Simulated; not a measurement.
Records of electronic-structure calculations.

```json
{"subject": "Lu (P6_3/mmc): Migdal–Eliashberg transition temperature", "lattice_ang": [[3.5048, 0.0, 0.0], [-1.7524, 3.0352, 0.0], [0.0, 0.0, 5.463]], "atoms": [["Lu", 0.3333, 0.6667, 0.25], ["Lu", 0.6667, 0.3333, 0.75]], "method": "DFT PBE, scalar-relativistic, plane waves, PAW", "program": "unnamed code", "settings_of_one_run": "cutoff 420 eV, 12×12×6 k-mesh, Methfessel-Paxton occupations, smearing width 0.2 eV, 18×18×12 scattering mesh, 3×3×3 q-mesh", "cost": "8 runs, 15 min in all on 4 threads of Intel Xeon Platinum 8559C (Emerald Rapids), shared host (the runs of this entry)", "notes": "The program’s warnings: eigensolver not converged. The resistivity is not converged: the component that moves most changes by 13 % between the two finest meshes at 300 K. By the run’s own test λ is not converged in the fine mesh: it moves by 4 % between the two finest. The run’s transport test calls it not converged in the mesh; ρ(300 K) moves by 13 % in the component that moves most. μ* is a typed number, phonons are harmonic, and spin fluctuations are left out; at μ* = 0.13 McMillan’s formula turns 1 % in λ into about 4.5 % in Tc.", "results": {"meshes": "q 3×3×3, k 12×12×6, scattering 18×18×12", "coupling_constant_lambda": "0.531", "log_mean_phonon_energy_omega_log": "8.71 meV", "allen_dynes_tc_at_mu_star_0p1": "1.58 K", "allen_dynes_tc_at_mu_star_0p13": "1.01 K", "anisotropic_eliashberg_tc_at_mu_star_0p1": "1.59 K", "anisotropic_eliashberg_tc_at_mu_star_0p13": "1.02 K"}}
```

[Logs are printed without paths, hosts, clocks, repeated set-up lines and the standing remarks that a program may print on its own settings, such as how far it seeks lower states.]

[Hosts, paths, dates, database ids (printed as entryN), source tags and the programs' standing remarks are cut or masked in the printed files.]
